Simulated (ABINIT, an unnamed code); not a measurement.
# K2S (Fm-3m): G0W0 with ABINIT, start to end, part 2 of 3

Aim: the G0W0 gap of K2S (Fm-3m) on PBE, step by step.

ABINIT 10.8.3.22 (patched build); PBE and many-body steps on it, plane waves. Known limits of the many-body steps: not at the basis limit; coarse k mesh.

So far. Step 2 (Ground state): The gap is indirect, with the least direct gap 0.20 eV higher.

## 3. Bands along the symmetry lines

Level of this step: DFT, PBE, plane waves, norm-conserving pseudopotentials (ABINIT).

The cheap functional maps the bands first; the places of the edges decide which points the dearer methods must see.

run.abi reads:

```
acell 3*1.0 Angstrom
rprim 
  -0.000000000000 3.695500000000 3.695500000000
  3.695500000000 -0.000000000000 3.695500000000
  3.695500000000 3.695500000000 -0.000000000000
ntypat 2
znucl 19 16
natom 3
typat 1 1 2
xred 
  0.250000000000 0.250000000000 0.250000000000
  0.750000000000 0.750000000000 0.750000000000
  0.000000000000 0.000000000000 0.000000000000
pp_dirpath "pseudos"
pseudos "K.upf, S.upf"
ecut 33
iscf -2
irdden 1
kptopt 0
nkpt 50
kpt 
  0.00000000 0.00000000 0.00000000
  0.06250000 0.00000000 0.06250000
  0.12500000 0.00000000 0.12500000
  0.18750000 0.00000000 0.18750000
  0.25000000 0.00000000 0.25000000
  0.31250000 0.00000000 0.31250000
  0.37500000 0.00000000 0.37500000
  0.43750000 0.00000000 0.43750000
  0.50000000 0.00000000 0.50000000
  0.51562500 0.03125000 0.51562500
  0.53125000 0.06250000 0.53125000
  0.54687500 0.09375000 0.54687500
  0.56250000 0.12500000 0.56250000
  0.57812500 0.15625000 0.57812500
  0.59375000 0.18750000 0.59375000
  0.60937500 0.21875000 0.60937500
  0.62500000 0.25000000 0.62500000
  0.37500000 0.37500000 0.75000000
  0.32812500 0.32812500 0.65625000
  0.28125000 0.28125000 0.56250000
  0.23437500 0.23437500 0.46875000
  0.18750000 0.18750000 0.37500000
  0.14062500 0.14062500 0.28125000
  0.09375000 0.09375000 0.18750000
  0.04687500 0.04687500 0.09375000
  0.00000000 0.00000000 0.00000000
  0.06250000 0.06250000 0.06250000
  0.12500000 0.12500000 0.12500000
  0.18750000 0.18750000 0.18750000
  0.25000000 0.25000000 0.25000000
  0.31250000 0.31250000 0.31250000
  0.37500000 0.37500000 0.37500000
  0.43750000 0.43750000 0.43750000
  0.50000000 0.50000000 0.50000000
  0.50000000 0.46875000 0.53125000
  0.50000000 0.43750000 0.56250000
  0.50000000 0.40625000 0.59375000
  0.50000000 0.37500000 0.62500000
  0.50000000 0.34375000 0.65625000
  0.50000000 0.31250000 0.68750000
  0.50000000 0.28125000 0.71875000
  0.50000000 0.25000000 0.75000000
  0.50000000 0.21875000 0.71875000
  0.50000000 0.18750000 0.68750000
  0.50000000 0.15625000 0.65625000
  0.50000000 0.12500000 0.62500000
  0.50000000 0.09375000 0.59375000
  0.50000000 0.06250000 0.56250000
  0.50000000 0.03125000 0.53125000
  0.50000000 0.00000000 0.50000000
istwfk *1
nband 19
nbdbuf 2
tolwfr 1e-08
nstep 40
prtwf 0
prtvol 0
indata_prefix "in"
outdata_prefix "out"
tmpdata_prefix "tmp"
```

Run with:

```bash
$ abinit run.abi > log
```

Numbers of over 12 decimals in the logs are rounded to 6 here.

The log of the run:

```text
.Version 10.8.3.22 of ABINIT. v10.8.2 released Aug 2026.

 Symmetries : space group Fm -3 m (#225); Bravais cF (face-center cubic)
[... echo of the input left out ...]
== DATASET  1 ==================================================================
-   mpi_nproc: 1, omp_nthreads: -1 (-1 if OMP is not activated)

--- !DatasetInfo
iteration_state: {dtset: 1, }
dimensions: {natom: 3, nkpt: 50, mband: 19, nsppol: 1, nspinor: 1, nspden: 1, mpw: 6218, }
cutoff_energies: {ecut:  33.0, pawecutdg:  -1.0, }
electrons: {nelect:   2.40000000E+01, charge:   0.00000000E+00, occopt:   1.00000000E+00, tsmear:   1.00000000E-02, }

 Real(R)+Recip(G) space primitive vectors, cartesian coordinates (Bohr,Bohr^-1):
 R(1)=  0.0000000  6.9834829  6.9834829  G(1)= -0.0715975  0.0715975  0.0715975
 R(2)=  6.9834829  0.0000000  6.9834829  G(2)=  0.0715975 -0.0715975  0.0715975
 R(3)=  6.9834829  6.9834829  0.0000000  G(3)=  0.0715975  0.0715975 -0.0715975
 Unit cell volume ucvol=  6.8115542E+02 bohr^3
 Angles (23,13,12)=  6.00000000E+01  6.00000000E+01  6.00000000E+01 degrees

 getcut: wavevector=  0.0000  0.0000  0.0000  ngfft=  54  54  54
         ecut(hartree)=     33.000   => boxcut(ratio)=   2.11511

--- Pseudopotential description ------------------------------------------------
- K Generated using ONCVPSP code by D. R. Hamann
- 19.00000   9.00000  171031                  znucl, zion, pspdat
12 -101130 2 -1 2222                          pspcod,pspxc,lmax,lloc,mmax
     nproj     2     2     2
  pspatm : epsatm=    8.42413758
         --- l  ekb(1:nproj) -->
             0   10.871123    0.806704
             1    4.379001    0.553647
             2   -3.405842   -1.029115
 pspatm: atomic psp has been read  and splines computed

- S Generated using ONCVPSP code by D. R. Hamann
- 16.00000   6.00000  171031                  znucl, zion, pspdat
12 -101130 2 -1 1146                          pspcod,pspxc,lmax,lloc,mmax
     nproj     2     2     2
  pspatm : epsatm=    9.01821529
         --- l  ekb(1:nproj) -->
[...]
pspatm: atomic psp has been read  and splines computed

--------------------------------------------------------------------------------

================================================================================
 prteigrs : about to open file out_EIG
 Non-SCF case, kpt    1 (  0.00000  0.00000  0.00000), residuals and eigenvalues=
  6.68E-09  6.38E-09  4.64E-09  5.85E-09  7.50E-09  4.96E-09  4.64E-09  9.06E-09
  4.65E-09  5.64E-09  4.76E-09  7.39E-09  7.48E-09  5.22E-09  6.10E-09  4.10E-09
[...]
-1.0117E+00 -1.0086E+00 -4.0887E-01 -4.0887E-01 -4.0887E-01 -4.0001E-01
 -4.0001E-01 -4.0001E-01 -2.9173E-01  5.4339E-02  5.4339E-02  5.4339E-02
  1.4977E-01  2.6265E-01  2.6265E-01  3.3668E-01  3.3668E-01  3.3668E-01
  3.7074E-01
 Non-SCF case, kpt    2 (  0.06250  0.00000  0.06250), residuals and eigenvalues=
  7.07E-09  6.29E-09  6.15E-09  6.89E-09  4.10E-09  8.60E-09  5.34E-09  8.94E-09
[...]
3.6354E-01
 Non-SCF case, kpt    3 (  0.12500  0.00000  0.12500), residuals and eigenvalues=
[...]
3.4539E-01
[...]
Non-SCF case, kpt   49 (  0.50000  0.03125  0.53125), residuals and eigenvalues=
[...]
3.4787E-01
 Non-SCF case, kpt   50 (  0.50000  0.00000  0.50000), residuals and eigenvalues=
[...]
-3.9863E-01 -3.9747E-01 -2.8262E-01  3.4217E-02  6.1744E-02  6.1744E-02
  1.9096E-01  2.5661E-01  3.0501E-01  3.0505E-01  3.4126E-01  3.4126E-01
  3.4776E-01

--- !ResultsGS
iteration_state: {dtset: 1, }
comment   : Summary of ground state results
lattice_vectors:
- [ -0.0000000,   6.9834829,   6.9834829, ]
- [  6.9834829,  -0.0000000,   6.9834829, ]
- [  6.9834829,   6.9834829,  -0.0000000, ]
lattice_lengths: [   9.87614,    9.87614,    9.87614, ]
lattice_angles: [ 60.000,  60.000,  60.000, ] # degrees, (23, 13, 12)
lattice_volume:   6.8115542E+02
convergence: {deltae:  0.000E+00, res2:  0.000E+00, residm:  9.983E-09, diffor:  0.000E+00, }
etotal    :  -7.12650609E+01
entropy   :   0.00000000E+00
fermie    :   6.17436031E-02
cartesian_stress_tensor: null
pressure_GPa: null
xred      :
- [  2.5000E-01,   2.5000E-01,   2.5000E-01,  K]
- [  7.5000E-01,   7.5000E-01,   7.5000E-01,  K]
- [  0.0000E+00,   0.0000E+00,   0.0000E+00,  S]
cartesian_forces: null
force_length_stats: {min: null, max: null, mean: null, }

 Integrated electronic density in atomic spheres:
 ------------------------------------------------
 Atom  Sphere_radius  Integrated_density
[...]
================================================================================

 ----iterations are completed or convergence reached----

 Mean square residual over all n,k,spin=   66.807E-10; max=  99.828E-10
 reduced coordinates (array xred) for    3 atoms
[...]
cartesian coordinates (angstrom) at end:
    1      1.847750     1.847750     1.847750
    2      5.543250     5.543250     5.543250
    3      0.000000     0.000000     0.000000
 length scales=  1.889726125908  1.889726125908  1.889726125908 bohr
              =  1.000000000000  1.000000000000  1.000000000000 angstroms
 prteigrs : about to open file out_EIG
 Eigenvalues (hartree) for nkpt=  50  k points:
 kpt#   1, nband= 19, wtk=  1.00000, kpt=  0.0000  0.0000  0.0000 (reduced coord)
[...]
kpt#   2, nband= 19, wtk=  1.00000, kpt=  0.0625  0.0000  0.0625 (reduced coord)
[...]
kpt#   3, nband= 19, wtk=  1.00000, kpt=  0.1250  0.0000  0.1250 (reduced coord)
[...]
kpt#  49, nband= 19, wtk=  1.00000, kpt=  0.5000  0.0313  0.5313 (reduced coord)
[...]
0.33966    0.34130    0.34787
 kpt#  50, nband= 19, wtk=  1.00000, kpt=  0.5000  0.0000  0.5000 (reduced coord)
  -1.01065   -1.00963   -0.41649   -0.41117   -0.41117   -0.39863   -0.39863   -0.39747
  -0.28262    0.03422    0.06174    0.06174    0.19096    0.25661    0.30501    0.30505
   0.34126    0.34126    0.34776

== END DATASET(S) ==============================================================
================================================================================

 -outvars: echo values of variables after computation  --------
            nband          19
             nkpt          50
          spgroup         225
 [... the other variables as echoed above ...]

 Calculation completed.
```

This step gave:

```yaml
gap: 2.395 eV
k_of_the_valence_top: 0.5, 0, 0.5
k_of_the_conduction_bottom: 0, 0, 0
least_direct_gap: 2.597 eV
```

The gap is 2.395 eV, as in the run before at this level.

The electronic bands at the labelled points (eV, zero at the top of the highest filled band):

```csv
point,band 9,band 10,band 11,band 12,band 13,band 14,band 15,band 16
Γ,-9.62,-0.20,-0.20,-0.20,2.40,5.47,5.47,7.48
halfway,-9.48,-0.59,-0.10,-0.10,3.69,5.01,5.93,6.52
X,-9.37,-0.75,0.00,0.00,3.52,5.30,6.62,6.62
halfway,-9.37,-0.69,-0.06,0.00,3.57,5.36,6.50,6.65
U,-9.37,-0.55,-0.21,-0.02,3.74,5.47,6.32,6.72
jump to K,-9.37,-0.55,-0.21,-0.02,3.74,5.47,6.32,6.72
halfway,-9.48,-0.51,-0.16,-0.12,3.80,5.41,5.57,6.77
Γ,-9.62,-0.20,-0.20,-0.20,2.40,5.47,5.47,7.48
halfway,-9.51,-0.49,-0.14,-0.14,3.45,5.58,5.58,6.48
L,-9.42,-0.62,-0.07,-0.07,4.73,5.04,5.82,5.82
halfway,-9.39,-0.50,-0.23,-0.04,4.10,5.48,5.98,6.15
W,-9.37,-0.38,-0.38,-0.01,3.72,5.78,5.78,6.74
halfway,-9.37,-0.64,-0.11,-0.01,3.61,5.43,6.28,6.83
X,-9.37,-0.75,0.00,0.00,3.52,5.30,6.62,6.62
```

The electronic bands as a text plot (rows in eV, shown from -8.0 to 6.8 only):

```
    6.5 |     ++++++++++++++++++            +          ++++  ++++
    5.8 |  ++++++++         +++++           +++++++++++++++++
    5.2 |+++++++++ +++++++++++++++++++++++++    +++++++      ++++
    4.6 |                                       +++++
    4.0 |       +++       +++++++            +++     ++++++++
    3.4 |    +++   +++++++       ++         +                ++++
    2.8 | +++                      +++  ++++
    2.2 |+                            ++
    1.5 |
    0.9 |
    0.3 |            **                                         *
   -0.3 |************ *******************************************
   -0.9 |       *********                        *           ****
   -1.5 |
   -2.2 |
   -2.8 |
   -3.4 |
   -4.0 |
   -4.6 |
   -5.2 |
   -5.8 |
   -6.5 |
   -7.1 |
   -7.7 |
         Γ           X  U|K            Γ         L        W     X
```

## 4. Empty states on the mesh, 2×2×2 mesh, 192 bands

The sums over transitions need many empty states on a uniform mesh; this step solves for them.

run.abi reads:

```
acell 3*1.0 Angstrom
rprim 
  -0.000000000000 3.695500000000 3.695500000000
  3.695500000000 -0.000000000000 3.695500000000
  3.695500000000 3.695500000000 -0.000000000000
ntypat 2
znucl 19 16
natom 3
typat 1 1 2
xred 
  0.250000000000 0.250000000000 0.250000000000
  0.750000000000 0.750000000000 0.750000000000
  0.000000000000 0.000000000000 0.000000000000
pp_dirpath "pseudos"
pseudos "K.upf, S.upf"
ecut 33
ngkpt 2 2 2
nshiftk 1
shiftk 0 0 0
kptopt 1
chksymbreak 0
iscf -2
irdden 1
istwfk *1
nband 192
nbdbuf 16
tolwfr 1e-09
nstep 60
prtvol 0
indata_prefix "in"
outdata_prefix "out"
tmpdata_prefix "tmp"
```

Run with:

```bash
$ abinit run.abi > log
```

The log of the run:

```text
.Version 10.8.3.22 of ABINIT. v10.8.2 released Aug 2026.

 Symmetries : space group Fm -3 m (#225); Bravais cF (face-center cubic)
[... echo of the input left out ...]
== DATASET  1 ==================================================================
-   mpi_nproc: 1, omp_nthreads: -1 (-1 if OMP is not activated)

--- !DatasetInfo
iteration_state: {dtset: 1, }
dimensions: {natom: 3, nkpt: 3, mband: 192, nsppol: 1, nspinor: 1, nspden: 1, mpw: 6218, }
cutoff_energies: {ecut:  33.0, pawecutdg:  -1.0, }
electrons: {nelect:   2.40000000E+01, charge:   0.00000000E+00, occopt:   1.00000000E+00, tsmear:   1.00000000E-02, }

 Real(R)+Recip(G) space primitive vectors, cartesian coordinates (Bohr,Bohr^-1):
 R(1)=  0.0000000  6.9834829  6.9834829  G(1)= -0.0715975  0.0715975  0.0715975
 R(2)=  6.9834829  0.0000000  6.9834829  G(2)=  0.0715975 -0.0715975  0.0715975
 R(3)=  6.9834829  6.9834829  0.0000000  G(3)=  0.0715975  0.0715975 -0.0715975
 Unit cell volume ucvol=  6.8115542E+02 bohr^3
 Angles (23,13,12)=  6.00000000E+01  6.00000000E+01  6.00000000E+01 degrees

 getcut: wavevector=  0.0000  0.0000  0.0000  ngfft=  54  54  54
         ecut(hartree)=     33.000   => boxcut(ratio)=   2.11511

--- Pseudopotential description ------------------------------------------------
- K Generated using ONCVPSP code by D. R. Hamann
- 19.00000   9.00000  171031                  znucl, zion, pspdat
12 -101130 2 -1 2222                          pspcod,pspxc,lmax,lloc,mmax
     nproj     2     2     2
  pspatm : epsatm=    8.42413758
         --- l  ekb(1:nproj) -->
             0   10.871123    0.806704
             1    4.379001    0.553647
             2   -3.405842   -1.029115
 pspatm: atomic psp has been read  and splines computed

- S Generated using ONCVPSP code by D. R. Hamann
- 16.00000   6.00000  171031                  znucl, zion, pspdat
12 -101130 2 -1 1146                          pspcod,pspxc,lmax,lloc,mmax
     nproj     2     2     2
  pspatm : epsatm=    9.01821529
         --- l  ekb(1:nproj) -->
[...]
pspatm: atomic psp has been read  and splines computed

--------------------------------------------------------------------------------

================================================================================
 prteigrs : about to open file out_EIG
 Non-SCF case, kpt    1 (  0.00000  0.00000  0.00000), residuals and eigenvalues=
  4.51E-10  3.10E-10  1.76E-10  1.86E-10  2.05E-10  2.56E-10  3.50E-10  4.79E-10
  1.07E-10  1.24E-10  1.80E-10  2.63E-10  1.06E-10  1.98E-10  2.25E-10  1.20E-10
  1.71E-10  3.89E-10  1.85E-10  3.13E-10  6.76E-10  1.19E-10  1.21E-10  3.62E-10
[...]
-1.0117E+00 -1.0086E+00 -4.0887E-01 -4.0887E-01 -4.0887E-01 -4.0001E-01
 -4.0001E-01 -4.0001E-01 -2.9173E-01  5.4339E-02  5.4339E-02  5.4339E-02
  1.4977E-01  2.6265E-01  2.6265E-01  3.3668E-01  3.3668E-01  3.3668E-01
[...]
2.8737E+00  2.8737E+00  2.8737E+00  2.8838E+00  2.8838E+00  2.9383E+00
  2.9383E+00  2.9394E+00  2.9394E+00  2.9394E+00  3.0471E+00  3.0523E+00
 prteigrs : prtvol=0 or 1, do not print more k-points.

--- !ResultsGS
iteration_state: {dtset: 1, }
comment   : Summary of ground state results
lattice_vectors:
- [ -0.0000000,   6.9834829,   6.9834829, ]
- [  6.9834829,  -0.0000000,   6.9834829, ]
- [  6.9834829,   6.9834829,  -0.0000000, ]
lattice_lengths: [   9.87614,    9.87614,    9.87614, ]
lattice_angles: [ 60.000,  60.000,  60.000, ] # degrees, (23, 13, 12)
lattice_volume:   6.8115542E+02
convergence: {deltae:  0.000E+00, res2:  0.000E+00, residm:  9.941E-10, diffor:  0.000E+00, }
etotal    :  -7.12650609E+01
entropy   :   0.00000000E+00
fermie    :   6.17436031E-02
cartesian_stress_tensor: null
pressure_GPa: null
xred      :
- [  2.5000E-01,   2.5000E-01,   2.5000E-01,  K]
- [  7.5000E-01,   7.5000E-01,   7.5000E-01,  K]
- [  0.0000E+00,   0.0000E+00,   0.0000E+00,  S]
cartesian_forces: null
force_length_stats: {min: null, max: null, mean: null, }

 Integrated electronic density in atomic spheres:
 ------------------------------------------------
 Atom  Sphere_radius  Integrated_density
[...]
================================================================================

 ----iterations are completed or convergence reached----

 Mean square residual over all n,k,spin=   35.258E-11; max=  99.412E-11
 reduced coordinates (array xred) for    3 atoms
[...]
0.750000000000      0.750000000000      0.750000000000
       0.000000000000      0.000000000000      0.000000000000

 cartesian coordinates (angstrom) at end:
    1      1.847750     1.847750     1.847750
    2      5.543250     5.543250     5.543250
    3      0.000000     0.000000     0.000000
 length scales=  1.889726125908  1.889726125908  1.889726125908 bohr
              =  1.000000000000  1.000000000000  1.000000000000 angstroms
 prteigrs : about to open file out_EIG
 Eigenvalues (hartree) for nkpt=   3  k points:
 kpt#   1, nband=192, wtk=  0.12500, kpt=  0.0000  0.0000  0.0000 (reduced coord)
[...]
2.81876    2.84835    2.84835    2.84835    2.87367    2.87367    2.87367    2.88379
   2.88379    2.93826    2.93826    2.93941    2.93941    2.93941    3.04714    3.05226
 prteigrs : prtvol=0 or 1, do not print more k-points.

== END DATASET(S) ==============================================================
================================================================================

 -outvars: echo values of variables after computation  --------
            nband         192
             nkpt           3
          spgroup         225
 [... the other variables as echoed above ...]

 Calculation completed.
```

This step gave:

* gap: 2.395 eV
* k of the valence top: 0.5, 0.5, 0
* k of the conduction bottom: 0, 0, 0
* least direct gap: 2.597 eV
* k points computed: 3
* lowest point of the top converged band, above the valence top: 73.9178 eV

On this mesh the gap is 2.395 eV.

## 5. Screening, 2×2×2 mesh, 176 bands, screening to 176.9 eV

The RPA dielectric matrix is built and inverted for each q.

This step: RPA screening on PBE, plane waves, norm-conserving pseudopotentials.

Edit run.abi of step 4 so:

```diff
@@ -21,10 +21,11 @@
 chksymbreak 0
-iscf -2
-irdden 1
 istwfk *1
-nband 192
-nbdbuf 16
-tolwfr 1e-09
-nstep 60
-prtvol 0
+occopt 1
+irdwfk 1
+optdriver 3
+nband 176
+ecuteps 6.5
+inclvkb 2
+awtr 1
+symchi 1
 indata_prefix "in"
```

Run with:

```bash
$ abinit run.abi > log
```

The log of the run:

```text
.Version 10.8.3.22 of ABINIT. v10.8.2 released Aug 2026.

 Symmetries : space group Fm -3 m (#225); Bravais cF (face-center cubic)
[... echo of the input left out ...]
== DATASET  1 ==================================================================
-   mpi_nproc: 1, omp_nthreads: -1 (-1 if OMP is not activated)

--- !DatasetInfo
iteration_state: {dtset: 1, }
dimensions: {natom: 3, nkpt: 3, mband: 176, nsppol: 1, nspinor: 1, nspden: 1, mpw: 6218, }
cutoff_energies: {ecut:  33.0, pawecutdg:  -1.0, }
electrons: {nelect:   2.40000000E+01, charge:   0.00000000E+00, occopt:   1.00000000E+00, tsmear:   1.00000000E-02, }

 SCREENING: Calculation of the susceptibility and dielectric matrices

 Based on a program developped by R.W. Godby, V. Olevano, G. Onida, and L. Reining.
 Incorporated in ABINIT by V. Olevano, G.-M. Rignanese, and M. Torrent.
.Using double precision arithmetic ; gwpc =  8

[... cell and pseudopotentials left out ...]
--------------------------------------------------------------------------------

 ==== K-mesh for the wavefunctions ====
 Number of points in the irreducible wedge :     3
[... list of points left out ...]
 Together with 48 symmetry operations and time-reversal symmetry
 yields     8 points in the full Brillouin Zone.

 ==== Q-mesh for the screening function ====
 Number of points in the irreducible wedge :     3
[... list of points left out ...]
 Together with 48 symmetry operations and time-reversal symmetry
 yields     8 points in the full Brillouin Zone.

 setmesh: FFT mesh size selected  =    40x   40x   40
          total number of points  =        64000

 vcoul_init : cutoff-mode = AUXILIARY_FUNCTION
 q-points for optical limit:   1
     1)      0.000010    0.000020    0.000030

- screening: taking advantage of time-reversal symmetry
- Maximum band index for partially occupied states nbvw = 12
- Remaining bands to be divided among processors   nbcw = 164
- Number of bands treated by each node ~164

 Number of electrons calculated from density =   24.0000; Expected =   24.0000
 average of density, n =  0.035234
 r_s =    1.8923
 omega_plasma =   18.1067 [eV]

 calculating chi0 at frequencies [eV] :
  1    0.000000E+00    0.000000E+00
  2    0.000000E+00    1.810665E+01

--------------------------------------------------------------------------------
  q-point number  1        q = ( 0.000000, 0.000000, 0.000000) [r.l.u.]
--------------------------------------------------------------------------------
[... chi0 elements left out ...]
 For q-point:  0.000010 0.000020 0.000030
  dielectric constant =   3.4132
  dielectric constant without local fields =   4.1751

  Average fulfillment of the sum rule on Im[epsilon] for q-point    1 :     71.89  [%]
[... wings left out ...]
  q-point number  2        q = ( 0.500000, 0.000000, 0.000000) [r.l.u.]
--------------------------------------------------------------------------------
[... chi0 elements left out ...]
  Average fulfillment of the sum rule on Im[epsilon] for q-point    2 :     75.26  [%]

 [... 1 further q-points ...]
```

Numbers from this step:

```
ε∞ with local fields, on this mesh, along the program's q direction : 3.413
the same without local fields                                       : 4.175
plasma frequency                                                    : 18.11 eV
plane waves in the screening matrix                                 : 537
```

Local fields lower ε∞ by 18 %. On a Γ-centred mesh this coarse the value itself is usually too large, while a short band sum pulls it down.

(Continued in part 3 of 3.)

[Paths, hosts, dates, memory and timing lines, banners, echoed tables and standing remarks are left out of the program output.]

[Logs are printed without paths, hosts, clocks, repeated set-up lines and the standing remarks that a program may print on its own settings, such as how far it seeks lower states.]

[Runs of the session that timed out or met a known fault of the program may be left out.]

[Hosts, paths, dates, database ids (printed as entryN), source tags and the programs' standing remarks are cut or masked in the printed files.]

[G0W0 gaps are taken among the corrected bands and points alone; a level outside them can change the order at an edge.]

[Where the unnamed code stands beside ABINIT at settings called matched, ABINIT's density can come from a denser mesh and the files from another edition; pairs whose starting gaps differed by over 0.03 eV were left out, so agreement reads better than it is.]
